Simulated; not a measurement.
# Screening in ZrO2 (P2_1/c), part 2 of 2

Wanted: ε∞ of ZrO2 (P2_1/c) from perturbation theory, a sum over states and the RPA step of G0W0, with cost.

Linear response on PBE, plane waves, PAW. Known limits of the many-body steps: not at the basis limit; no spin-orbit coupling.

So far. Step 2 (Response to a homogeneous field): One over ε∞ averages 0.19, somewhat under the quarter of exact exchange in PBE0. Step 3 (Independent-particle spectrum): The sum gives ε∞ = 5.52, 5.53 and 5.13 without local fields.

## 3. Independent-particle spectrum (continued)

Level of this step: independent-particle optics on PBE, plane waves, PAW; PAW set soft_1.

Independent particles, no local fields, Gaussian width 0.2 eV. Table of loss function by photon energy; read off at these points:

| photon energy (eV) | xx | yy | zz |
| --- | --- | --- | --- |
| 3.0 | 0 | 0 | 0 |
| 4.0 | 8.0e-4 | 0.0128 | 5.9e-4 |
| 5.0 | 0.0401 | 0.0463 | 0.0282 |
| 6.0 | 0.0687 | 0.0772 | 0.0780 |
| 7.0 | 0.115 | 0.102 | 0.0797 |
| 8.0 | 0.105 | 0.102 | 0.0792 |
| 9.0 | 0.127 | 0.124 | 0.102 |
| 10.0 | 0.153 | 0.168 | 0.137 |
| 11.0 | 0.232 | 0.269 | 0.212 |
| 12.0 | 0.422 | 0.429 | 0.403 |
| 13.0 | 0.806 | 0.638 | 0.916 |
| 13.4 | 0.931 | 0.885 | 1.44 |
| 13.8 | 0.896 | 1.08 | 1.19 |
| 14.0 | 0.855 | 1.06 | 1.09 |
| 15.0 | 0.989 | 0.827 | 0.717 |
| 16.0 | 0.687 | 0.605 | 0.463 |
| 17.0 | 0.481 | 0.527 | 0.400 |
| 18.0 | 0.434 | 0.565 | 0.418 |
| 19.0 | 0.463 | 0.449 | 0.452 |
| 20.0 | 0.499 | 0.464 | 0.368 |
| 21.0 | 0.510 | 0.498 | 0.479 |
| 22.0 | 0.676 | 0.611 | 0.637 |
| 23.0 | 0.797 | 0.818 | 0.875 |
| 24.0 | 0.822 | 0.889 | 0.946 |
| 25.0 | 0.899 | 0.965 | 0.966 |

## 4. RPA screening from the G0W0 run

G0W0 replaces the xc potential by the self-energy, built once from these orbitals. Only a window of levels is corrected, while the sums run over the empty bands that the input names. This step takes PAW set soft_1 files.

This step: G0W0 on PBE, plane waves, PAW; PAW set soft_1.

input.yaml

```yaml
crystal:
  lattice:
    - [5.1462, 0.0, 0.0]
    - [0.0, 5.2082, 0.0]
    - [-0.8543355407, 0.0, 5.2463940982]
  atoms:
    - { symbol: Zr, position: [0.2754, 0.0395, 0.2083] }
    - { symbol: Zr, position: [0.7246, 0.5395, 0.2917] }
    - { symbol: Zr, position: [0.7246, 0.9605, 0.7917] }
    - { symbol: Zr, position: [0.2754, 0.4605, 0.7083] }
    - { symbol: O, position: [0.07, 0.3317, 0.3447] }
    - { symbol: O, position: [0.93, 0.8317, 0.1553] }
    - { symbol: O, position: [0.93, 0.6683, 0.6553] }
    - { symbol: O, position: [0.07, 0.1683, 0.8447] }
    - { symbol: O, position: [0.4496, 0.7569, 0.4792] }
    - { symbol: O, position: [0.5504, 0.2569, 0.0208] }
    - { symbol: O, position: [0.5504, 0.2431, 0.5208] }
    - { symbol: O, position: [0.4496, 0.7431, 0.9792] }
kpoints:
  mp_grid: { grid: [4, 4, 4] }
hamiltonian:
  xc: pbe
  pseudopotentials: { kind: paw, paw: { folder: soft_1 } }
scf:
  occupations: { method: fixed }
gw:
  n_empty_bands: 771
  ecut_chi: 180.0
  qp_bands: [v4, c4]
  qp_kpoints: band_edges
  screening: { model: contour_deformation }
```

The run is started by

```
> dft run input.yaml --threads 3 --pin off --max-ram 92160MiB --backend cuda --events-out ev --progress --plain --runs-dir out --devices 1 --max-vram 13GiB
```

Numbers of over 12 decimals in the logs are rounded to 6 here.

Log:

```text
GPUs: using 1 of 1 available (devices: 1).
[...]
GPU FFT provider: cuFFT
GPU libraries: cuBLAS 13.8.2, cuFFT 12.4.0, cuSOLVER 12.3.4
Crystal: 12 atoms, lattice volume = 140.616 Å³
Basis set: ecut = 420 eV, 2751 PW (Γ)
Bands: 60, of which v1, the nominal top of the filled ones, is band 48 counted from 1 (47 counted from 0)
Symmetry: 4 space group operations
[...]
k-points: 30 of 64
[...]
0    52     15.4393   -11.2875    -5.6844   -17.9364  0.7867    16.4160    16.4038  root
[...]
29    49     14.6255   -11.1586    -5.0534   -17.0481  0.7977    15.4689    15.4616  root
    29    50     14.6255   -11.1586    -5.0534   -17.0481  0.7977    15.4689    15.4616  root
    29    51     15.1447   -11.0425    -5.3794   -17.3201  0.7960    16.0521    16.0429  root
    29    52     15.1447   -11.0425    -5.3794   -17.3201  0.7960    16.0521    16.0429  root
[key lines of the parts left out:]
SCF converged after 9 iterations
Free energy (F): -21296.211661 eV
Fermi energy:    10.461781 eV
```

The job ended after 3 min (1 × NVIDIA H100 80GB HBM3 (shared by 6 runs) with 3 threads of AMD EPYC 7R13 (Zen 3), shared host; peak memory 4.6 GiB).

This step gave:

| Quantity | Value |
| --- | --- |
| bands summed | 819 |
| RPA ε∞ on this mesh (eigenvalues) | 4.718, 5.162, 5.172 |
| plane waves in the screening matrix | 771 |
| G0W0 gap on the mesh | 5.204 eV |
| k of the valence top | 0, 0, 0 |
| k of the conduction bottom | -0.5, 0, 0 |
| starting gap on the mesh | 3.712 eV |
| least direct G0W0 gap on the computed points | 5.286 eV |

The gap on the mesh goes from 3.71 eV to 5.20 eV, a correction of +1.49 eV. Between the two edge states, bare exchange in place of the xc potential would open the gap by 10.97 eV, and correlation takes back 9.48 eV.

Mean over the mesh in bins of 0.25 1/Å. Static inverse dielectric function, diagonal against length of q+G:

| length of q+G (Å⁻¹) | static inverse dielectric function, diagonal |
| --- | --- |
| 0.30 | 0.214 |
| 0.50 | 0.242 |
| 0.75 | 0.289 |
| 1.01 | 0.349 |
| 1.27 | 0.416 |
| 1.52 | 0.478 |
| 1.76 | 0.537 |
| 2.00 | 0.592 |
| 2.25 | 0.644 |
| 2.50 | 0.691 |
| 2.76 | 0.731 |
| 3.01 | 0.765 |
| 3.25 | 0.794 |
| 3.50 | 0.818 |
| 3.75 | 0.839 |
| 4.00 | 0.857 |
| 4.25 | 0.874 |
| 4.50 | 0.888 |
| 4.75 | 0.902 |
| 5.00 | 0.914 |
| 5.25 | 0.925 |
| 5.50 | 0.935 |
| 5.75 | 0.944 |
| 6.00 | 0.952 |
| 6.25 | 0.960 |
| 6.50 | 0.966 |
| 6.75 | 0.972 |

## 5. The values together

Times are wall times on 1 × NVIDIA H100 80GB HBM3 (shared by 6 runs) with 3 threads of AMD EPYC 7R13 (Zen 3), shared host, good to a factor of about two.

| method | mesh | ε∞, low | middle | high | mean | time |
| --- | --- | --- | --- | --- | --- | --- |
| perturbation theory (local fields and xc kernel) | 4×4×4 (response on 64 points) | 4.93 | 5.39 | 5.41 | 5.24 | 43 s |
| sum over states (no local fields) | 4×4×4 | 5.13 | 5.52 | 5.53 | 5.39 | 55 s |
| RPA with local fields, on the GW mesh | 4×4×4 | 4.72 | 5.16 | 5.17 | 5.02 | 3 min |

## 6. What came out

| Quantity | Value |
| --- | --- |
| perturbation theory (local fields and xc kernel) | 4.93, 5.39, 5.41 |
| sum over states (no local fields) | 5.13, 5.52, 5.53 |
| RPA with local fields, on the GW mesh | 4.72, 5.16, 5.17 |

What this shows: Mean Born effective charge: Zr1 5.36, O5 -2.71, O9 -2.64 e. Distinct peaks of the ε₂ (xx) stand at 6.5 and 8.8 eV; the one at 8.8 eV is strongest. The loss function (xx) has its highest peak at 14.9 eV. The sum without local fields gives 5.39 in the mean against 5.24 by perturbation theory; local fields lower ε∞ and the xc kernel gives part of it back, though the sum also carries the error of its own mesh. The RPA values on the 4×4×4 mesh average 0.96 times those of perturbation theory (means 5.02 and 5.24). Without the xc kernel RPA should lie a little lower, as the mean does. PBE usually puts the gap too low, which tends to raise ε∞. Ions are clamped, so the lattice part of the static constant is not in these numbers.

[Paths, hosts, dates, memory and timing lines, banners, echoed tables and standing remarks are left out of the program output.]

[Logs are printed without paths, hosts, clocks, repeated set-up lines and the standing remarks that a program may print on its own settings, such as how far it seeks lower states.]

[Runs of the session that timed out or met a known fault of the program may be left out.]

[Cells called generated may have been cut or substituted from an entry of the Crystallography Open Database or the Materials Project.]

[Hosts, paths, dates, database ids (printed as entryN), source tags and the programs' standing remarks are cut or masked in the printed files.]
